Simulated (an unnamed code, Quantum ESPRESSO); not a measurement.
# Simulated XPS, UPS and emission spectra of ZnInGaO4, part 2 of 7

Wanted: projected DOS of ZnInGaO4, weighted into photoemission and X-ray emission spectra, at several levels of theory.

The unnamed code and Quantum ESPRESSO 7.5; DFT, PBE, plane-wave PAW, default files, scalar-relativistic (the session's first sound run).

So far: The starting structure; Self-consistent run, DOS and bands.

## Step 2: Self-consistent run, DOS and bands (continued)

Shapes are the site's partial DOS without matrix elements, which overweights lines from ligand s bands. Emission peaks, by row:

| line | energy (eV) | height (%) |
| --- | --- | --- |
| Ga K-beta valence | -17.53 | 80.28 |
| Ga K-beta valence | -3.734 | 100 |
| Ga K-beta valence, E along x | -17.88 | 77.42 |
| Ga K-beta valence, E along x | -12.88 | 17.17 |
| Ga K-beta valence, E along x | -3.734 | 102.5 |
| Ga K-beta valence, E along y | -17.88 | 77.42 |
| Ga K-beta valence, E along y | -12.88 | 17.17 |
| Ga K-beta valence, E along y | -3.734 | 102.5 |
| Ga K-beta valence, E along z | -16.88 | 114.9 |
| Ga K-beta valence, E along z | -3.684 | 94.93 |
| Ga L3-N1 | -18.03 | 31.02 |
| Ga L3-N1 | -6.334 | 100 |
| Zn L-alpha | -4.084 | 100 |
| Zn L-alpha | -0.6839 | 14.71 |
| O K | -6.384 | 15.57 |
| O K | -4.834 | 51.3 |
| O K | -2.234 | 66.09 |
| O K | -0.7339 | 100 |
| O K, E along x | -6.384 | 16.08 |
| O K, E along x | -4.834 | 53.1 |
| O K, E along x | -2.234 | 68.26 |
| O K, E along x | -0.7839 | 90.97 |
| O K, E along y | -6.384 | 16.08 |
| O K, E along y | -4.834 | 53.1 |
| O K, E along y | -2.234 | 68.26 |
| O K, E along y | -0.7839 | 90.97 |
| O K, E along z | -6.334 | 14.65 |
| O K, E along z | -4.584 | 48.6 |
| O K, E along z | -3.384 | 44.58 |
| O K, E along z | -2.184 | 61.94 |
| O K, E along z | -0.6839 | 118.3 |

Broadened DOS, unweighted empty DOS against E, zero at the valence-band maximum; read off at these points:

```csv
E (eV),"broadened DOS, unweighted empty DOS (states/eV/cell)"
0.500,1.7e-5
0.750,4.2e-4
1.000,0.00442
1.250,0.0188
1.500,0.0443
1.750,0.0734
2.000,0.106
2.250,0.145
2.500,0.186
2.750,0.225
3.000,0.274
3.250,0.339
3.500,0.415
3.750,0.508
4.000,0.630
4.250,0.776
4.500,0.939
4.750,1.21
5.000,1.74
5.250,2.25
5.500,2.40
5.750,2.42
6.000,2.34
6.250,2.17
6.500,1.93
6.750,1.57
7.000,1.32
7.250,1.42
7.500,1.96
7.750,2.55
8.000,2.37
8.250,2.59
8.500,3.01
8.750,3.03
8.841,3.04
9.000,2.84
9.250,1.98
9.500,1.72
9.750,2.34
10.000,2.63
10.250,2.47
10.500,2.70
10.750,3.28
11.000,3.63
11.041,3.65
11.250,3.52
11.500,3.27
11.750,3.28
```

Recipe: projected DOS times atomic cross section and asymmetry factor (unpolarised light, 45° from the beam), occupied states only, Fermi edge at 300 K, a Lorentzian width of 0.05 eV growing by 0.03 eV per eV of binding energy, and a resolution of 0.3 eV. Curves are cut 10 eV under the photon energy, above any shell that the free atom's threshold puts out of reach, or at the lower edge of the window: 11.2 eV at 21.2 eV, 19.9 eV at 150 eV, 19.9 eV at 1486.7 eV, 19.9 eV at 5414.7 eV and 19.9 eV at 9251.7 eV. A star in tables and legends marks shells that hold the states left over by the projection (0.4 % of the filled ones), a stand-in for orbitals that the files don't project on. Matrix elements of the solid and inelastic losses aren't modelled, nor non-dipole terms, which matter above 3 keV.

How the area divides among the shells (%):

```csv
shell,21.2 eV,150 eV,1486.7 eV,5414.7 eV,9251.7 eV
In 5s,0.0,0.1,0.5,2.6,5.4
In 5p,0.4,0.0,0.4,1.5,2.3
In 4d,0.0,3.2,46.5,55.9,52.1
Ga 4s,0.0,0.1,0.6,2.6,4.8
Ga 3d,0.0,41.1,23.1,11.7,8.0
Zn 4s,0.0,0.1,0.3,1.3,2.3
Zn 3d,7.3,36.3,17.3,8.4,5.7
O 2s,0.0,6.1,8.8,14.2,17.5
O 2p,91.8,13.0,2.2,1.0,0.8
```

Cross sections used, in Mb an electron:

| shell | 21.2 eV | 150 eV | 1486.7 eV | 5414.7 eV | 9251.7 eV |
| --- | --- | --- | --- | --- | --- |
| In 5s | 0.0079 | 0.016 | 5.0e-4 | 4.3e-5 | 1.4e-5 |
| In 5p | 0.37 | 0.0050 | 2.4e-4 | 1.4e-5 | 3.4e-6 |
| In 4d | - | 0.037 | 0.0031 | 5.7e-5 | 8.1e-6 |
| Ga 4s | 0.0091 | 0.022 | 5.8e-4 | 4.1e-5 | 1.2e-5 |
| Ga 3d | - | 0.57 | 0.0015 | 1.1e-5 | 1.2e-6 |
| Zn 4s | 0.018 | 0.016 | 4.0e-4 | 2.8e-5 | 7.9e-6 |
| Zn 3d | 0.39 | 0.51 | 0.0011 | 8.0e-6 | 8.4e-7 |
| O 2s | - | 0.15 | 9.4e-4 | 2.4e-5 | 4.8e-6 |
| O 2p | 2.7 | 0.098 | 6.3e-5 | 4.6e-7 | 5.3e-8 |

At this level the gap is 1.07 eV on the path.

## Step 3: With spin–orbit coupling

This step: DFT, PBE, plane-wave PAW, default files, with spin-orbit coupling (unnamed code).

Spin–orbit coupling splits and shifts levels of heavy atoms, so the bands are solved again with spinors.

File input.yaml:

```yaml
crystal:
  lattice:
    - [1.6803268679, 0.9701371695, 8.713405462]
    - [-1.6803268679, 0.9701371695, 8.713405462]
    - [0.0, -1.940274339, 8.713405462]
  atoms:
    - { symbol: In, position: [0.002768, 0.002768, 0.002768] }
    - { symbol: Ga, position: [0.787034, 0.787034, 0.787034] }
    - { symbol: Zn, position: [0.218382, 0.218382, 0.218382] }
    - { symbol: O, position: [0.863599, 0.863599, 0.863599] }
    - { symbol: O, position: [0.121717, 0.121717, 0.121717] }
    - { symbol: O, position: [0.711358, 0.711358, 0.711358] }
    - { symbol: O, position: [0.295143, 0.295143, 0.295143] }
kpoints:
  mp_grid: { grid: [8, 8, 8] }
  band_path:
    path:
      - [[0.0, 0.0, 0.0], [0.5, 0.5, 0.5], [0.825069, 0.174931, 0.5]]
      - [[0.5, -0.174931, 0.174931], [0.5, 0.0, 0.0], [0.0, 0.0, 0.0], [0.337465, -0.337465, 0.0]]
      - [[0.662535, 0.0, 0.337465], [0.5, 0.0, 0.5], [0.0, 0.0, 0.0]]
    npoints: 12
scf:
  occupations: { method: fermi_dirac, width: 0.02 }
  n_extra_bands: 36
hamiltonian:
  xc: pbe
  pseudopotentials: { kind: paw_fr }
output:
  forces: true
  stress: true
  dos:
    projected: true
    de: 0.05
    e_range: [-28, 12]
    nscf_kmesh: { grid: [14, 14, 14] }
    method: { smearing: { sigma: 0.08, scheme: gaussian } }
  fatbands: true
magnetization:
  noncollinear: true
  spin_orbit: true
```

Command:

```sh
$ dft run input.yaml --threads 4 --pin off --max-ram 8192MiB --backend cpu --events-out ev --progress --plain --runs-dir out
```

Numbers of over 12 decimals in the logs are rounded to 6 here.

The program printed:

```text
[...]
non-collinear run that drives no moment, with spin-orbit: no starting moment large enough to seed its density (crystal.atoms[].spin), no starting occupations that ask for one, no magnetisation constraint and no magnetic field, so the semilocal B_xc is pinned to zero
Crystal: 7 atoms, lattice volume = 85.225 Å³
Basis set: ecut = 420 eV, 1667 PW (Γ), FFT grids on a1−a3, a2−a3, a3, exchange–correlation on 48×48×120 points (8 copies of the dense FFT grid, shifted against one another)
Bands: 98, of which v1, the nominal top of the filled ones, is band 62 counted from 1 (61 counted from 0)
Symmetry: 6 space group operations + 6 with time reversal
[...]
k-points: 65 of 512 (time reversal used)
Projection manifold: j_resolved (fully-relativistic pseudo-atomic orbitals)
[...]
SCF iter   1: F=—  HF=-14974.642128 eV  |F-HF|=—  |Δ(HF+E_count)|=         —  Δρ=9.18e-2  dr2=4.53e0  dr2_m=0.00e0 (ungated)  ethr=3.10e-3  |M|=0.00e0 ∫|m|=0.00e0 μB  |m|>n=0.0e0 m-floor=0.0e0 τ_xc=0.0e0  β_m=0.30  ⟨swp⟩=6.0  Hψ=30386  notcnv=0  defer=825
[...]
spin=Noncollinear: Resta preconditioning applied to the charge; magnetization (m_x, m_y, m_z) channels mix plain (no charge-response kernel on spin).
SCF iter   2: F=—  HF=-14973.689311 eV  |F-HF|=—  |Δ(HF+E_count)|=   9.53e-1  Δρ=5.63e-2  dr2=1.76e0  dr2_m=0.00e0 (ungated)  ethr=3.10e-3  |M|=0.00e0 ∫|m|=0.00e0 μB  |m|>n=0.0e0 m-floor=0.0e0 τ_xc=0.0e0  β_m=0.50  ⟨swp⟩=2.0  Hψ=9977  notcnv=0  defer=1898
[...]
SCF iter  11: F=-14973.143759 eV  HF=-14973.143758 eV  |F-HF|=1.04e-7  |Δ(HF+E_count)|=   2.15e-7  Δρ=1.06e-5  dr2=5.72e-8  dr2_m=0.00e0 (ungated)  ethr=1.61e-10  |M|=0.00e0 ∫|m|=0.00e0 μB  |m|>n=0.0e0 m-floor=0.0e0 τ_xc=0.0e0  ⟨swp⟩=10.7  Hψ=38141  notcnv=0
SCF 1 converged in 11 iterations: F = -14973.143759 eV  dr2 = 5.72e-8
[...]
NSCF: frozen V_eff on 87 k-points
[...]
SCF converged after 11 iterations
Magnetization: |M| = 0.0000 μB,  M = (+0.0000, +0.0000, +0.0000) μB
Absolute magnetization: 0.0000 μB (∫|m|)
  site 0: m = (+0.0000, +0.0000, +0.0000) μB, |m| = 0.0000 μB  (R = 0.91 Å)
  site 1: m = (+0.0000, +0.0000, +0.0000) μB, |m| = 0.0000 μB  (R = 0.80 Å)
  site 2: m = (+0.0000, +0.0000, +0.0000) μB, |m| = 0.0000 μB  (R = 0.83 Å)
  site 3: m = (+0.0000, +0.0000, +0.0000) μB, |m| = 0.0000 μB  (R = 0.83 Å)
  site 4: m = (+0.0000, +0.0000, +0.0000) μB, |m| = 0.0000 μB  (R = 0.80 Å)
  site 5: m = (+0.0000, +0.0000, +0.0000) μB, |m| = 0.0000 μB  (R = 0.82 Å)
  site 6: m = (+0.0000, +0.0000, +0.0000) μB, |m| = 0.0000 μB  (R = 0.83 Å)
Free energy (F): -14973.143759 eV
[...]
Internal energy: -14973.143759 eV  (E = F + TS)
E sigma→0 (E₀):  -14973.143759 eV
Fermi energy:    8.388532 eV
[...]
--- Forces (eV/Å), atoms counted from 1 ---
  atom   1  In    -0.00000000    -0.00000000     0.04633124
  atom   2  Ga    -0.00000000    -0.00000000     0.02573105
  atom   3  Zn     0.00000000     0.00000000     0.03597754
  atom   4  O      0.00000000     0.00000000    -0.00555073
  atom   5  O     -0.00000000    -0.00000000    -0.07281516
  atom   6  O     -0.00000000    -0.00000000    -0.04425394
  atom   7  O      0.00000000     0.00000000     0.01459170
  max |Σ_I F_I| component: 1.17e-5 eV/Å
--- Stress (GPa, compression-positive) ---
       -0.591930       0.000000       0.000000
        0.000000      -0.591930      -0.000000
        0.000000      -0.000000      -0.681776
  P = ⅓ Tr σ = -0.6219 GPa (-6.219 kbar)
--- Band table (eV; the first three rows and the last of 65) ---
  k-point 0: bands = [... 58 lower, 7.8047, 7.8047, 7.8442, 7.8442, 8.8896, 8.8896, 12.0204, 12.0204, ... 32 higher]
  k-point 1: bands = [... 58 lower, 7.5351, 7.5391, 7.6999, 7.7125, 9.8889, 9.8913, 12.2587, 12.2590, ... 32 higher]
  k-point 2: bands = [... 58 lower, 7.3761, 7.3786, 7.4377, 7.4561, 11.4582, 11.4619, 12.7593, 12.7629, ... 32 higher]
  k-point 64: bands = [... 58 lower, 7.8025, 7.8025, 7.8422, 7.8422, 10.2735, 10.2735, 10.6365, 10.6365, ... 32 higher]
```

Elapsed: 4.3 min, on 4 threads of Arm Neoverse V2, shared host; peak memory 2.4 GiB; 17 min of CPU time.

Numbers from this step:

```
free energy                  : -14973.1438 eV
Fermi energy                 : 8.389 eV
pressure                     : -0.6219 GPa
gap on the k-mesh            : 1.045 eV
gap on the path              : 1.045 eV
least direct gap on the path : 1.045 eV
```

The electronic bands at the labelled points (eV, zero at the valence-band maximum; v1 is the highest filled band, c1 the lowest empty one):

| point | v4 | v3 | v2 | v1 | c1 | c2 | c3 | c4 |
| --- | --- | --- | --- | --- | --- | --- | --- | --- |
| Γ | -0.04 | -0.04 | 0.00 | 0.00 | 1.04 | 1.04 | 4.18 | 4.18 |
| halfway | -0.04 | -0.04 | 0.00 | 0.00 | 1.60 | 1.60 | 3.61 | 3.61 |
| T | -0.04 | -0.04 | 0.00 | 0.00 | 2.43 | 2.43 | 2.79 | 2.79 |
| halfway | -0.65 | -0.61 | -0.29 | -0.28 | 4.37 | 4.37 | 4.66 | 4.67 |
| H2 | -0.70 | -0.69 | -0.37 | -0.36 | 6.13 | 6.13 | 7.22 | 7.25 |
| jump to H0 | -0.70 | -0.69 | -0.37 | -0.36 | 6.13 | 6.13 | 7.22 | 7.25 |
| halfway | -0.85 | -0.85 | -0.26 | -0.24 | 5.71 | 5.71 | 6.45 | 6.45 |
| L | -0.54 | -0.54 | -0.28 | -0.28 | 5.09 | 5.09 | 5.72 | 5.72 |
| halfway | -0.47 | -0.47 | -0.41 | -0.39 | 3.61 | 3.62 | 4.92 | 4.92 |
| Γ | -0.04 | -0.04 | 0.00 | 0.00 | 1.04 | 1.04 | 4.18 | 4.18 |
| halfway | -0.64 | -0.62 | -0.37 | -0.36 | 4.19 | 4.20 | 5.27 | 5.28 |
| S0 | -0.70 | -0.70 | -0.37 | -0.36 | 6.13 | 6.13 | 7.23 | 7.26 |
| jump to S2 | -0.70 | -0.70 | -0.37 | -0.36 | 6.13 | 6.13 | 7.23 | 7.26 |
| halfway | -0.84 | -0.82 | -0.46 | -0.44 | 5.69 | 5.69 | 6.28 | 6.28 |
| F | -0.80 | -0.80 | -0.47 | -0.47 | 5.18 | 5.18 | 5.59 | 5.59 |
| halfway | -0.46 | -0.46 | -0.37 | -0.36 | 3.61 | 3.61 | 4.77 | 4.77 |
| Γ | -0.04 | -0.04 | 0.00 | 0.00 | 1.04 | 1.04 | 4.18 | 4.18 |

Of the projections kept (In s, In p, In d, Ga s, Ga p, Zn s, Zn d, O s, O p, not projected), the largest for each band there; the rest of the weight can lie on other orbitals:

```
point        v4        v3        v2        v1         c1         c2         c3         c4
    Γ  O p 0.78  O p 0.78  O p 0.76  O p 0.76   O s 0.30   O s 0.30   O p 0.35   O p 0.35
    T  O p 0.78  O p 0.78  O p 0.76  O p 0.76  In s 0.33  In s 0.33   O p 0.27   O p 0.27
   H2  O p 0.92  O p 0.91  O p 0.87  O p 0.87  In s 0.64  In s 0.64  Ga s 0.52  Ga s 0.52
   H0  O p 0.92  O p 0.91  O p 0.87  O p 0.87  In s 0.64  In s 0.64  Ga s 0.52  Ga s 0.52
    L  O p 0.91  O p 0.91  O p 0.85  O p 0.85  In s 0.35  In s 0.35   O p 0.24   O p 0.24
    Γ  O p 0.78  O p 0.78  O p 0.76  O p 0.76   O s 0.30   O s 0.30   O p 0.35   O p 0.35
```

The DOS has structure finer than the step of the table below, so its rows give means over 1 eV, whole bins alone (the curve runs from -20.1 to 12.5 eV). Peaks (eV: height): total -13.3: 12.9, -13.0: 22.9, -12.1: 14.3, -3.9: 11.8; O 2p -2.2: 4.89, -1.5: 5.36, -0.7: 7.50, -0.3: 7.85; Zn 3d -4.6: 5.28, -3.9: 8.71; In 4d -13.0: 9.93, -12.1: 13.7, -11.6: 4.47; Ga 3d -13.3: 12.1, -12.9: 15.1.

* holds the states left over by the projection beside any projected weight of its own. DOS against E, zero at the valence-band maximum; means over each step; 7 of 12 lines; values in states/eV/cell:

| E (eV) | total | O 2p | Zn 3d | In 4d | Ga 3d | Ga 4p | O 2s |
| --- | --- | --- | --- | --- | --- | --- | --- |
| -19 | 0.0264 | 8.2e-5 | 0 | 0 | 3.2e-4 | 8.4e-4 | 0.0178 |
| -18 | 2.16 | 0.00543 | 0.00138 | 0.00614 | 0.107 | 0.273 | 1.52 |
| -17 | 5.81 | 0.00828 | 0.0414 | 0.246 | 0.161 | 0.207 | 4.57 |
| -16 | 0.00890 | 1.4e-5 | 9.6e-5 | 1.0e-4 | 2.1e-4 | 3.5e-4 | 0.00737 |
| -15 | 0 | 0 | 0 | 0 | 0 | 0 | 0 |
| -14 | 0.944 | 0.0212 | 6.8e-5 | 0.00408 | 0.912 | 0.00154 | 0.00271 |
| -13 | 12.7 | 0.186 | 0.00374 | 3.97 | 8.29 | 0.0347 | 0.201 |
| -12 | 6.13 | 0.0994 | 0.00297 | 5.43 | 0.369 | 0.00877 | 0.192 |
| -11 | 0.210 | 0.00433 | 3.2e-4 | 0.175 | 0.00494 | 6.9e-4 | 0.0218 |
| -10 | 0 | 0 | 0 | 0 | 0 | 0 | 0 |
| -9 | 0 | 0 | 0 | 0 | 0 | 0 | 0 |
| -8 | 0 | 0 | 0 | 0 | 0 | 0 | 0 |
| -7 | 0.524 | 0.307 | 0.0194 | 0.00256 | 0.00240 | 0.0248 | 0.0120 |
| -6 | 1.11 | 0.648 | 0.0649 | 0.00488 | 0.0116 | 0.0334 | 0.0349 |
| -5 | 6.77 | 2.74 | 3.06 | 0.0231 | 0.0203 | 0.171 | 0.0734 |
| -4 | 7.55 | 2.39 | 4.39 | 0.0189 | 0.0215 | 0.215 | 0.0824 |
| -3 | 4.80 | 2.85 | 1.20 | 0.0194 | 0.0349 | 0.177 | 0.0953 |
| -2 | 4.70 | 3.71 | 0.423 | 0.0247 | 0.0198 | 0.0888 | 0.0746 |
| -1 | 6.10 | 5.28 | 0.463 | 0.0610 | 0.0290 | 0.0411 | 0.0420 |
| 0 | 2.44 | 2.06 | 0.306 | 0.0148 | 0.00509 | 0.00601 | 0.00538 |
| 1 | 0.0135 | 0.00169 | 5.5e-5 | 0 | 0 | 1.5e-4 | 0.00356 |
| 2 | 0.120 | 0.0275 | 4.9e-4 | 5.0e-5 | 5.8e-5 | 0.00399 | 0.0264 |
| 3 | 0.276 | 0.0778 | 6.8e-4 | 1.6e-4 | 1.5e-4 | 0.0165 | 0.0531 |
| 4 | 0.639 | 0.191 | 9.0e-4 | 4.7e-4 | 4.6e-4 | 0.0547 | 0.102 |
| 5 | 1.74 | 0.454 | 0.00134 | 9.6e-4 | 9.5e-4 | 0.218 | 0.181 |
| 6 | 2.35 | 0.513 | 0.00200 | 0.00100 | 0.00109 | 0.261 | 0.179 |
| 7 | 1.46 | 0.221 | 0.00143 | 8.7e-4 | 7.2e-4 | 0.160 | 0.105 |
| 8 | 2.66 | 0.466 | 0.00254 | 9.8e-4 | 0.00262 | 0.582 | 0.0911 |
| 9 | 2.41 | 0.333 | 0.00191 | 7.3e-4 | 7.2e-4 | 0.314 | 0.0648 |
| 10 | 2.44 | 0.270 | 0.00146 | 5.7e-4 | 4.3e-4 | 0.338 | 0.0440 |
| 11 | 3.43 | 0.279 | 0.00151 | 4.5e-4 | 8.3e-4 | 0.785 | 0.0496 |

Maxima picked by a test of local sharpness, so broad peaks and shoulders can be missing; peaks within 0.45 eV of a curve's cut are left out. Valence peaks, by row:

```
photon energy (eV)  binding energy (eV)  height (% of the maximum within 13 eV)  main shell  its share (%)
              21.2                 6.45                                   18.03        O 2p          97.67
              21.2                  4.9                                   64.07        O 2p          84.44
              21.2                 4.05                                   54.24        O 2p          74.47
              21.2                 3.45                                   53.08        O 2p          87.64
              21.2                  2.3                                   66.45        O 2p          96.73
              21.2               0.7499                                     100        O 2p          98.42
                60                 16.9                                   14.32        O 2s          67.77
                60                12.95                                     100       In 4d          70.33
                60                12.15                                   95.53       In 4d          97.34
                60                 6.45                                    4.73        O 2p          84.41
                60                  4.8                                   28.92       Zn 3d          56.65
                60                    4                                   31.48       Zn 3d          69.28
                60                  2.3                                   17.24        O 2p          84.56
                60               0.7499                                    25.6        O 2p          87.19
              1487                 16.9                                   22.14        O 2s          77.94
              1487                12.95                                     100       In 4d          56.55
              1487                12.15                                   77.98       In 4d          95.87
              1487                 4.75                                   17.32       Zn 3d           87.2
              1487                    4                                    21.6       Zn 3d          91.54
              1487               0.6499                                   4.357       Zn 3d          49.44
              5415                 16.9                                   39.99        O 2s          80.21
              5415                12.95                                   98.49       In 4d          74.94
              5415                12.15                                     100       In 4d          97.58
              5415                 6.45                                   5.698       Ga 4s          79.44
              5415                 4.95                                      15       Zn 3d          45.47
              5415                    4                                   14.84       Zn 3d          69.39
              5950                 16.9                                   41.93        O 2s           80.3
              5950                12.95                                   97.36       In 4d          75.83
              5950                12.15                                     100       In 4d          97.61
              5950                 6.45                                   6.325       Ga 4s          80.67
              5950                    5                                   15.59       Zn 3d           38.5
              5950                 4.05                                   14.72       Zn 3d          65.29
```

Spectra as before, but with a recipe of its own (widths, and in some runs the light), which changes peak heights and what is resolved: Gaussian 0.45 eV, Lorentzian 0.05 eV plus 0 times the binding energy, unpolarised light, analyser at 54.7°, Fermi edge at 20 K; some photon energies differ too.

The two runs compared:

```
                         quantity  this run  base run  difference
             gap on the path (eV)    1.0454    1.0656     -0.0202
least direct gap on the path (eV)    1.0454    1.0656     -0.0202
           gap on the k-mesh (eV)    1.0454    1.0656     -0.0202
```

[end of part 2 of 7]

[Logs are printed without paths, hosts, clocks, repeated set-up lines and the standing remarks that a program may print on its own settings, such as how far it seeks lower states.]

[Hosts, paths, dates, database ids (printed as entryN), source tags and the programs' standing remarks are cut or masked in the printed files.]

[Maps of the electrostatic potential energy from the unnamed code leave out the sawtooth potential of an applied field or a dipole correction, so their vacuum need not be flat; work functions include it.]

[Peak lists hold at most the 14 tallest peaks of each spectrum; further lines can be left out.]
